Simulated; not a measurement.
**Na_Al in Al2O3 (R-3c), charge −1**

Aim: the structure, spin and electronic states of Na_Al in Al2O3 (R-3c) with charge −1. The model is a cell of 80 host atoms with 1 Al taken out and 1 Na put in.

Main program and level: unnamed code; plane-wave PAW DFT, PBEsol; relaxation and single points of a defect supercell at fixed charge in a uniform background.

### Step 1. The starting structure

The cell holds 80 atoms: 31 Al, 1 Na and 48 O. Its edges and angles: a = 10.278 Å, b = 10.278 Å, c = 10.278 Å, α = 55.3°, β = 55.3°, γ = 55.3°. It derives from Al2O3 (space group R-3c). Nearest the centre at fractional (0.426, 0.426, 0.426): Na2 at 0.00 Å, O49 at 1.86 Å, O20 at 1.86 Å, O26 at 1.86 Å, O47 at 1.97 Å, O25 at 1.97 Å, O18 at 1.97 Å, Al1 at 2.66 Å. The cell carries charge −1.

Screening for the image-charge correction: ε∞ = (3.29, 3.29, 3.26), ε0 = (9.66, 9.66, 11.75), from a response run on this crystal (DFPT, PBEsol) at that run's own cell.

The cell's shortest repeat is 9.5 Å.

The total moment is held at 1 μB.

### Step 2. Relaxation, PBEsol

Random displacements of about 0.05 Å break the site symmetry at the start, so that the relaxation can reach a distorted minimum if there is one. Forces are taken at one point at (¼, ¼, ¼). The cell holds 1 electron more than the neutral one, with a uniform background that keeps it neutral on the whole. The electron count is odd, so at least one spin is unpaired; this run locks the moment at 1 μB.

Contents of qm1_M1.relax/input.yaml:

```yaml
crystal:
  lattice:
    - [4.77330533, 2.75586912, 8.67524507]
    - [-4.77330533, 2.75586912, 8.67524507]
    - [0.0, -5.51173823, 8.67524507]
  atoms:
    - { symbol: Al, position: [0.3239766, 0.3239766, 0.3239766] }
    - { symbol: Na, position: [0.4260234, 0.4260234, 0.4260234] }
    - { symbol: Al, position: [0.0739766, 0.0739766, 0.0739766] }
    - { symbol: Al, position: [0.1760234, 0.1760234, 0.1760234] }
    - { symbol: O, position: [0.22208415, 0.02791585, 0.375] }
    - { symbol: O, position: [0.47208415, 0.125, 0.27791585] }
    - { symbol: O, position: [0.02791585, 0.375, 0.22208415] }
    - { symbol: O, position: [0.375, 0.22208415, 0.02791585] }
    - { symbol: O, position: [0.125, 0.27791585, 0.47208415] }
    - { symbol: O, position: [0.27791585, 0.47208415, 0.125] }
    - { symbol: Al, position: [0.3239766, 0.3239766, 0.8239766] }
    - { symbol: Al, position: [0.4260234, 0.4260234, 0.9260234] }
    - { symbol: Al, position: [0.0739766, 0.0739766, 0.5739766] }
    - { symbol: Al, position: [0.1760234, 0.1760234, 0.6760234] }
    - { symbol: O, position: [0.22208415, 0.02791585, 0.875] }
    - { symbol: O, position: [0.47208415, 0.125, 0.77791585] }
    - { symbol: O, position: [0.02791585, 0.375, 0.72208415] }
    - { symbol: O, position: [0.375, 0.22208415, 0.52791585] }
    - { symbol: O, position: [0.125, 0.27791585, 0.97208415] }
    - { symbol: O, position: [0.27791585, 0.47208415, 0.625] }
    - { symbol: Al, position: [0.3239766, 0.8239766, 0.3239766] }
    - { symbol: Al, position: [0.4260234, 0.9260234, 0.4260234] }
    - { symbol: Al, position: [0.0739766, 0.5739766, 0.0739766] }
    - { symbol: Al, position: [0.1760234, 0.6760234, 0.1760234] }
    - { symbol: O, position: [0.22208415, 0.52791585, 0.375] }
    - { symbol: O, position: [0.47208415, 0.625, 0.27791585] }
    - { symbol: O, position: [0.02791585, 0.875, 0.22208415] }
    - { symbol: O, position: [0.375, 0.72208415, 0.02791585] }
    - { symbol: O, position: [0.125, 0.77791585, 0.47208415] }
    - { symbol: O, position: [0.27791585, 0.97208415, 0.125] }
    - { symbol: Al, position: [0.3239766, 0.8239766, 0.8239766] }
    - { symbol: Al, position: [0.4260234, 0.9260234, 0.9260234] }
    - { symbol: Al, position: [0.0739766, 0.5739766, 0.5739766] }
    - { symbol: Al, position: [0.1760234, 0.6760234, 0.6760234] }
    - { symbol: O, position: [0.22208415, 0.52791585, 0.875] }
    - { symbol: O, position: [0.47208415, 0.625, 0.77791585] }
    - { symbol: O, position: [0.02791585, 0.875, 0.72208415] }
    - { symbol: O, position: [0.375, 0.72208415, 0.52791585] }
    - { symbol: O, position: [0.125, 0.77791585, 0.97208415] }
    - { symbol: O, position: [0.27791585, 0.97208415, 0.625] }
    - { symbol: Al, position: [0.8239766, 0.3239766, 0.3239766] }
    - { symbol: Al, position: [0.9260234, 0.4260234, 0.4260234] }
    - { symbol: Al, position: [0.5739766, 0.0739766, 0.0739766] }
    - { symbol: Al, position: [0.6760234, 0.1760234, 0.1760234] }
    - { symbol: O, position: [0.72208415, 0.02791585, 0.375] }
    - { symbol: O, position: [0.97208415, 0.125, 0.27791585] }
    - { symbol: O, position: [0.52791585, 0.375, 0.22208415] }
    - { symbol: O, position: [0.875, 0.22208415, 0.02791585] }
    - { symbol: O, position: [0.625, 0.27791585, 0.47208415] }
    - { symbol: O, position: [0.77791585, 0.47208415, 0.125] }
    - { symbol: Al, position: [0.8239766, 0.3239766, 0.8239766] }
    - { symbol: Al, position: [0.9260234, 0.4260234, 0.9260234] }
    - { symbol: Al, position: [0.5739766, 0.0739766, 0.5739766] }
    - { symbol: Al, position: [0.6760234, 0.1760234, 0.6760234] }
    - { symbol: O, position: [0.72208415, 0.02791585, 0.875] }
    - { symbol: O, position: [0.97208415, 0.125, 0.77791585] }
    - { symbol: O, position: [0.52791585, 0.375, 0.72208415] }
    - { symbol: O, position: [0.875, 0.22208415, 0.52791585] }
    - { symbol: O, position: [0.625, 0.27791585, 0.97208415] }
    - { symbol: O, position: [0.77791585, 0.47208415, 0.625] }
    - { symbol: Al, position: [0.8239766, 0.8239766, 0.3239766] }
    - { symbol: Al, position: [0.9260234, 0.9260234, 0.4260234] }
    - { symbol: Al, position: [0.5739766, 0.5739766, 0.0739766] }
    - { symbol: Al, position: [0.6760234, 0.6760234, 0.1760234] }
    - { symbol: O, position: [0.72208415, 0.52791585, 0.375] }
    - { symbol: O, position: [0.97208415, 0.625, 0.27791585] }
    - { symbol: O, position: [0.52791585, 0.875, 0.22208415] }
    - { symbol: O, position: [0.875, 0.72208415, 0.02791585] }
    - { symbol: O, position: [0.625, 0.77791585, 0.47208415] }
    - { symbol: O, position: [0.77791585, 0.97208415, 0.125] }
    - { symbol: Al, position: [0.8239766, 0.8239766, 0.8239766] }
    - { symbol: Al, position: [0.9260234, 0.9260234, 0.9260234] }
    - { symbol: Al, position: [0.5739766, 0.5739766, 0.5739766] }
    - { symbol: Al, position: [0.6760234, 0.6760234, 0.6760234] }
    - { symbol: O, position: [0.72208415, 0.52791585, 0.875] }
    - { symbol: O, position: [0.97208415, 0.625, 0.77791585] }
    - { symbol: O, position: [0.52791585, 0.875, 0.72208415] }
    - { symbol: O, position: [0.875, 0.72208415, 0.52791585] }
    - { symbol: O, position: [0.625, 0.77791585, 0.97208415] }
    - { symbol: O, position: [0.77791585, 0.97208415, 0.625] }
  host:
    repeats: [2, 2, 2]
    atoms:
      - { symbol: Al, position: [0.6479532, 0.6479532, 0.6479532] }
      - { symbol: Al, position: [0.8520468, 0.8520468, 0.8520468] }
      # ... 8 more atoms of the perfect host
total_charge: -1
basis:
  ecutwfc: 420
  xc_grid: 2
hamiltonian:
  xc: pbesol
  pseudopotentials: { kind: paw, paw: { folder: soft_1 }, xc_functional: pbe }
kpoints:
  mp_grid: { grid: [1, 1, 1], shift: [0.25, 0.25, 0.25] }
magnetization:
  spin_polarized: true
  initial_magnetization: 1
  spin_locking: { lock_magnetization: hard }
scf:
  occupations: { method: fixed }
  max_iter: 60
output:
  forces: true
  charged_corrections:
    epsilon: [3.29, 3.29, 3.26]
    static_epsilon: [9.66, 9.66, 11.75]
    defect_position: [0.426023, 0.426023, 0.426023]
relax:
  f_tol: 0.02
  max_steps: 80
  random_displacement: { amplitude: 0.05, seed: 1173 }
checkpoint:
  write: "../qm1_M1.relax.run"
  compress: false
  write_wavefunctions: true
  write_every: 100000
```

On the command line:

```console
$ dft run input.yaml --threads 4 --pin off --max-ram 7536MiB --backend cpu --events-out ev --progress --plain --runs-dir out
```

Numbers of over 12 decimals in the logs are rounded to 6 here.

Log:

```text
[... repeated set-up lines and file paths are left out, and long positions are rounded to six places ...]
Engine: dft, aarch64-unknown-linux-gnu
Pseudopotentials: kind: paw
Pseudopotential: Al, paw, valence charge 3, recommended cutoff 420 eV (normal), soft_1/Al.paw
Pseudopotential: Na, paw, valence charge 9, recommended cutoff 420 eV (normal), soft_1/Na.paw
Pseudopotential: O, paw, valence charge 6, recommended cutoff 420 eV (normal), soft_1/O.paw
Functional definition: PBEsol
  exchange = pbesol_x
  correlation = pbesol_c
Crystal: 80 atoms, lattice volume = 684.717 Å³
Basis set: ecut = 420 eV, 13355 PW (Γ), exchange–correlation on 144×144×144 points (8 copies of the dense FFT grid, shifted against one another)
Bands: 276, of which v1, the nominal top of the filled ones, is band 196 counted from 1 (195 counted from 0)
Symmetry: 1 space group operations
k-points: 1
Non-local potential: Al, projectors of the file, l = 0: 2, l = 1: 2, l = 2: 1
Non-local potential: Na, projectors of the file, l = 0: 3, l = 1: 2, l = 2: 1
Non-local potential: O, projectors of the file, l = 0: 2, l = 1: 2, l = 2: 1
PAW form: soft (Blöchl's): semilocal exchange-correlation on the pseudo side does not see the compensation charge
PAW frozen core: Al, regenerated for the run's functional, and the local potential with it (the file was generated under x = pbe(κ = 0.804, μ = 0.219515), c = pbe(β = 0.066725))
PAW frozen core: Na, regenerated for the run's functional, and the local potential with it (the file was generated under x = pbe(κ = 0.804, μ = 0.219515), c = pbe(β = 0.066725))
PAW frozen core: O, regenerated for the run's functional, and the local potential with it (the file was generated under x = pbe(κ = 0.804, μ = 0.219515), c = pbe(β = 0.066725))
PAW one-centre angular grid: Al, 110 points (default); XC on 64 Gauss nodes
PAW one-centre angular grid: Na, 110 points (default); XC on 64 Gauss nodes
PAW one-centre angular grid: O, 110 points (default); XC on 64 Gauss nodes
Initial density: superposition of atomic densities (chi_scale 0.1, normalization cell, long waves kept (reshape's long-wave potential 0.24 eV rms))
Starting moments: Σ|m| = 1 μB on 80 of 80 sites
Initial wavefunctions: pseudopotential atomic-orbital guess
Functional: x = pbesol(κ = 0.804, μ = 0.123457), c = pbesol(β = 0.046)
SCF iter   1: F=—  HF=-44789.577310 eV  |F-HF|=—  |Δ(HF+E_count)|=         —  Δρ=5.82e-2 (↑5.77e-2 ↓5.82e-2)  dr2=1.01e2  dr2_m=2.91e-1  M=1.000 μB ∫|m|=1.011 μB  β_m=0.30  ethr=3.10e-3  ⟨swp⟩=5.0  Hψ=1652  notcnv=0  defer=156
preconditioner: auto → Resta (q_TF=auto, 2.485 Å⁻¹)  ε∞=3.3  [insulator: Δε(μ)=0.056 eV  Ē_g=18.548 eV  n_scr=174 (ndim 8)  ℏωp=28.0 eV  f_vac=0.000  ε∞_Penn≈3.3]
spin=Collinear: Resta preconditioning applied to the charge; magnetization (m = ρ↑ − ρ↓) channel mixes plain (no charge-response kernel on spin).
SCF iter   2: F=—  HF=-44769.042732 eV  |F-HF|=—  |Δ(HF+E_count)|=    2.05e1  Δρ=2.94e-2 (↑2.92e-2 ↓2.94e-2)  dr2=2.72e1  dr2_m=9.03e-2  M=1.000 μB ∫|m|=1.037 μB  β_m=0.43  ethr=3.10e-3  ⟨swp⟩=2.0  Hψ=972  notcnv=0  defer=156
SCF iter   3: F=—  HF=-44761.963501 eV  |F-HF|=—  |Δ(HF+E_count)|=    7.08e0  Δρ=1.89e-2 (↑1.37e-2 ↓1.89e-2)  dr2=5.02e0  dr2_m=2.40e-1  M=1.000 μB ∫|m|=1.163 μB  β_m=0.49  ethr=3.10e-3  ⟨swp⟩=3.0  Hψ=815  notcnv=0  defer=156
SCF iter   4: F=—  HF=-44761.625394 eV  |F-HF|=—  |Δ(HF+E_count)|=   3.38e-1  Δρ=1.86e-2 (↑7.71e-3 ↓1.86e-2)  dr2=3.95e0  dr2_m=3.66e-1  M=1.000 μB ∫|m|=1.127 μB  β_m=0.46  ethr=1.28e-3  ⟨swp⟩=2.0  Hψ=656  notcnv=0  defer=155
SCF iter   5: F=—  HF=-44761.257673 eV  |F-HF|=—  |Δ(HF+E_count)|=   3.68e-1  Δρ=1.80e-2 (↑4.45e-3 ↓1.80e-2)  dr2=3.08e0  dr2_m=4.44e-1  M=1.000 μB ∫|m|=1.132 μB  β_m=0.42  ethr=1.01e-3  ⟨swp⟩=2.0  Hψ=705  notcnv=0  defer=157
SCF iter   6: F=—  HF=-44761.172439 eV  |F-HF|=—  |Δ(HF+E_count)|=   8.52e-2  Δρ=1.48e-2 (↑3.43e-3 ↓1.48e-2)  dr2=1.97e0  dr2_m=3.06e-1  M=1.000 μB ∫|m|=1.117 μB  β_m=0.39  ethr=7.88e-4  ⟨swp⟩=2.0  Hψ=650  notcnv=0  defer=157
SCF iter   7: F=—  HF=-44761.147333 eV  |F-HF|=—  |Δ(HF+E_count)|=   2.51e-2  Δρ=8.85e-3 (↑2.73e-3 ↓8.85e-3)  dr2=7.86e-1  dr2_m=8.87e-2  M=1.000 μB ∫|m|=1.099 μB  β_m=0.32  ethr=5.03e-4  ⟨swp⟩=2.0  Hψ=640  notcnv=0  defer=157
SCF iter   8: F=—  HF=-44761.078111 eV  |F-HF|=—  |Δ(HF+E_count)|=   6.92e-2  Δρ=5.99e-3 (↑1.29e-3 ↓5.99e-3)  dr2=3.28e-1  dr2_m=5.37e-2  M=1.000 μB ∫|m|=1.095 μB  β_m=0.39  ethr=2.01e-4  ⟨swp⟩=2.0  Hψ=702  notcnv=0  defer=156
SCF iter   9: F=—  HF=-44761.059681 eV  |F-HF|=—  |Δ(HF+E_count)|=   1.84e-2  Δρ=4.24e-3 (↑9.38e-4 ↓4.24e-3)  dr2=1.44e-1  dr2_m=2.67e-2  M=1.000 μB ∫|m|=1.089 μB  β_m=0.55  ethr=8.39e-5  ⟨swp⟩=2.0  Hψ=493  notcnv=0  defer=156
SCF iter  10: F=—  HF=-44761.066597 eV  |F-HF|=—  |Δ(HF+E_count)|=   6.92e-3  Δρ=8.78e-3 (↑3.68e-4 ↓8.78e-3)  dr2=5.82e-1  dr2_m=1.19e-1  M=1.000 μB ∫|m|=1.094 μB  β_m=0.48  ethr=3.69e-5  ⟨swp⟩=2.0  Hψ=565  notcnv=0  defer=157  recentre
SCF iter  11: F=—  HF=-44761.054649 eV  |F-HF|=—  |Δ(HF+E_count)|=   1.19e-2  Δρ=2.48e-3 (↑5.22e-4 ↓2.48e-3)  dr2=4.83e-2  dr2_m=9.09e-3  M=1.000 μB ∫|m|=1.082 μB  β_m=0.45  ethr=3.69e-5  ⟨swp⟩=2.0  Hψ=637  notcnv=0  defer=157
[...]
SCF 1 converged in 25 iterations: F = -44761.053724 eV  dr2 = 7.74e-8
  greatest PAW one-centre occupation: 1.003 electrons in one spin orbital (limit 2), on the Na atom at site 1 (counted from 0), in its partial waves of l = 1
relax step   1: F+E_penalty+E_count = -44761.05372388 eV  Δ(F+E_penalty+E_count) = +0.000e0 eV  max|allowed force component| = 5.090e0 eV/Å  Δτ_max = 0.0000 Å  (25 SCF iters, dr2 threshold 1.00e-5 eV, accepted)
[...]
relax step   2: F+E_penalty+E_count = -44763.92116332 eV  Δ(F+E_penalty+E_count) = -2.867e0 eV  max|allowed force component| = 2.834e0 eV/Å  Δτ_max = 0.1118 Å  (15 SCF iters, dr2 threshold 1.00e-4 eV, accepted)
relax step   3: F+E_penalty+E_count = -44765.58825751 eV  Δ(F+E_penalty+E_count) = -1.667e0 eV  max|allowed force component| = 3.592e-1 eV/Å  Δτ_max = 0.1787 Å  (50 SCF iters, dr2 threshold 1.00e-4 eV, accepted)
relax step   4: F+E_penalty+E_count = -44765.61987535 eV  Δ(F+E_penalty+E_count) = -3.162e-2 eV  max|allowed force component| = 2.047e-1 eV/Å  Δτ_max = 0.1357 Å  (22 SCF iters, dr2 threshold 8.06e-6 eV, accepted)
relax step   5: F+E_penalty+E_count = -44765.63523775 eV  Δ(F+E_penalty+E_count) = -1.536e-2 eV  max|allowed force component| = 6.299e-2 eV/Å  Δτ_max = 0.0445 Å  (25 SCF iters, dr2 threshold 2.62e-6 eV, accepted)
[...]
relax step   6: F+E_penalty+E_count = -44765.63705168 eV  Δ(F+E_penalty+E_count) = -1.814e-3 eV  max|allowed force component| = 1.805e-2 eV/Å  Δτ_max = 0.0046 Å  (20 SCF iters, accepted)
NSCF: frozen V_eff on 1 k-points
the band table was solved once a step of the walk had ended and its energy, with any forces and stress, was formed, with the checks that follow a solve (2827 applications of the Hamiltonian). They found nothing against the state; [...]
SCF converged after 20 iterations
Stability checked in part: among states of this total moment the steps that led to this state did not find it unstable. No probe was made; neither looks for a lower state of another moment (fixed_total_moment; see scf.lower_state_search)
Magnetization: 1.0000 μB (196.0000 up, 195.0000 down)
Absolute magnetization: 1.0819 μB (∫|ρ↑−ρ↓|, with the PAW one-centre terms)
Spin contamination: 0.0008 ħ² per cell (⟨S²⟩ above its minimum at these occupations)
Per-site moments (μB) at R_I (Å): [(-0.000166278, 0.785549), (0.00399092, 0.842732), (-9.75782883787958e-5, 0.766722), [... 77 left out ...]
Free energy (F): -44765.637052 eV
Harris-Foulkes:  -44765.637052 eV  (|F-HF|=2.30e-9)
Internal energy: -44765.637052 eV  (E = F + TS)
E sigma→0 (E₀):  -44765.637052 eV
Fermi energy:    7.790504 (↑ 7.627328, ↓ 7.790504) eV
--- Per-component energies (eV) ---
  E_band       = 283.977437
  E_kinetic    = 9203.425829
  E_local      = -17025.935446  (includes V_loc(G=0)·N_el)
  E_nonlocal   = 3105.653076
  E_hartree    = 6384.630290
  E_xc         = -4689.100834
  E_vxc        = -5445.035250  (∫ρ·V_xc dr)
  E_paw        = -22009.263629  (= ΣΔE_a)
  E_vpaw       = -2323.429501  (= ΣTr[D̂ρ^β])
  E_aug_tail   = 0.038145  (compensation charges beyond the density's cutoff)
  E_ewald      = -19737.426308
  E_core_change = 2.341825  (= ΣΔE_core)
  E_smearing   = -0.000000  (= −TS)
  E_closure    = -0.000000  (closes the sum)
  E_deformation_potential = -18.529250  (in the stress; not in F)
  Σ components = -44765.637052   (vs F -44765.637052, Δ=0.00e0)
--- Forces (eV/Å), atoms counted from 1 ---
  atom   1  Al     0.00000059    -0.00104649     0.00078472
  atom   2  Na    -0.00300896    -0.00008150     0.00373532
  [... 15 atoms left out ...]
  atom  18  O      0.00341271     0.00904139     0.00345529
  [... 1 atom left out ...]
  atom  20  O      0.00461904     0.00232923     0.01433342
  [... 4 atoms left out ...]
  atom  25  O      0.00590173    -0.00157823    -0.00116461
  atom  26  O     -0.00094099    -0.00398968     0.00684429
  [... 20 atoms left out ...]
  atom  47  O     -0.00579588    -0.00369409     0.00027722
  [... 1 atom left out ...]
  atom  49  O     -0.00160160    -0.00167220     0.01251715
  [... 3 atoms left out ...]
  atom  53  Al    -0.00787004    -0.00959132    -0.01805138
  [... 9 atoms left out ...]
  atom  63  Al     0.00926878    -0.00707988    -0.00537051
  [... 17 atoms left out ...]
  max |Σ_I F_I| component: 2.71e-5 eV/Å
--- Charged-cell corrections in eV (Makov–Payne, q = -1.000 e, ε = [9.660, 9.660, 11.750]) ---
  F (periodic)     = -44765.637052  (uncorrected; the corrections below are reported, never added to it)
  E_corr1          = +0.228800  (monopole, q²α_M/2ε̄L, of the cell on which ε is isotropic)
  F Makov-Payne    = -44765.408252  (F + E_corr1; no measured alignment; for a localised charge, not one spread in a band: unchecked)
  no potential alignment in this run, which stands beside a crystal: run the host's input off dft write-host-input, and read the two finished runs by dft place-levels (neither reads a slab, a wire or a sheet, whose cell leaves a vacuum)
--- Band table (eV) ---
  k-point 0 ↑: bands = ["-39.6080", "-11.9801", "-11.9783", "-11.9008", [... 268 left out ...] "20.5559", "20.5627", "20.6624", "20.7069"]
  k-point 0 ↓: bands = ["-39.6027", "-11.9560", "-11.9552", "-11.8910", [... 268 left out ...] "20.5645", "20.5672", "20.6671", "20.7122"]
--- Relaxed structure (6 steps of the walk, 6 accepted, 0 SCFs on fresh bases) ---
  F+E_penalty+E_count = -44765.63705168 eV   max|allowed force component| = 1.805e-2 eV/Å
  atoms:
    - { symbol: Al, position: [0.328544, 0.328112, 0.328112] }
    - { symbol: Na, position: [0.432761, 0.432434, 0.432329] }
    [... 15 atoms left out ...]
    - { symbol: O, position: [0.374335, 0.207348, 0.531231] }
    [... 1 atom left out ...]
    - { symbol: O, position: [0.251951, 0.476276, 0.651693] }
    [... 4 atoms left out ...]
    - { symbol: O, position: [0.207766, 0.531257, 0.373902] }
    - { symbol: O, position: [0.476731, 0.651713, 0.251528] }
    [... 20 atoms left out ...]
    - { symbol: O, position: [0.531680, 0.373926, 0.207288] }
    [... 1 atom left out ...]
    - { symbol: O, position: [0.651953, 0.251662, 0.476260] }
    [... 3 atoms left out ...]
    - { symbol: Al, position: [0.571122, 0.078084, 0.570967] }
    [... 9 atoms left out ...]
    - { symbol: Al, position: [0.571545, 0.570610, 0.077860] }
    [... 17 atoms left out ...]
```

Wall time 3.1 min (4 threads of Arm Neoverse V2, shared host); peak memory 2.3 GiB; 12 min of CPU time.

The steps of the relaxation:

```
step  energy less that of the first step (eV)  largest force component (eV/Å)
   1                                   0.0000                          5.0899
   2                                  -2.8674                          2.8340
   3                                  -4.5345                          0.3592
   4                                  -4.5662                          0.2047
   5                                  -4.5815                          0.0630
   6                                  -4.5833                          0.0181
```

The atoms that moved most (Å, from the sites as typed, ahead of the random displacement, the mean shift of all atoms taken out):

```
atom      dx      dy      dz  length
 O26  -0.108   0.231   0.045   0.259
 O20  -0.146  -0.208   0.045   0.258
 O49   0.252  -0.022   0.044   0.257
 Na2  -0.001   0.000   0.171   0.171
 O47   0.021   0.088  -0.103   0.137
 O25  -0.086  -0.025  -0.103   0.137
 O18   0.065  -0.062  -0.103   0.136
 Al1   0.000   0.000   0.114   0.114
```

The largest force component ends at 0.0181 eV/Å, within the tolerance of 0.02 eV/Å. The energy fell by 4.58 eV, counted from the randomly displaced start.

Neighbours of Na2 at the end:

```csv
atom,distance (Å)
O49,2.043
O26,2.044
O20,2.044
O25,2.226
O18,2.226
O47,2.227
Al1,2.713
Al53,2.798
Al33,2.799
Al63,2.799
```

[end of part 1 of 2]

[Logs are printed without paths, hosts, clocks, repeated set-up lines and the standing remarks that a program may print on its own settings, such as how far it seeks lower states.]

[Hosts, paths, dates, database ids (printed as entryN), source tags and the programs' standing remarks are cut or masked in the printed files.]

[A defect's name tells the site on which it was built; relaxed atoms can leave that site.]

[For some hosts the program warned that the k-mesh of the response run may be too coarse for force constants and the static dielectric constant; such warnings are not shown here.]
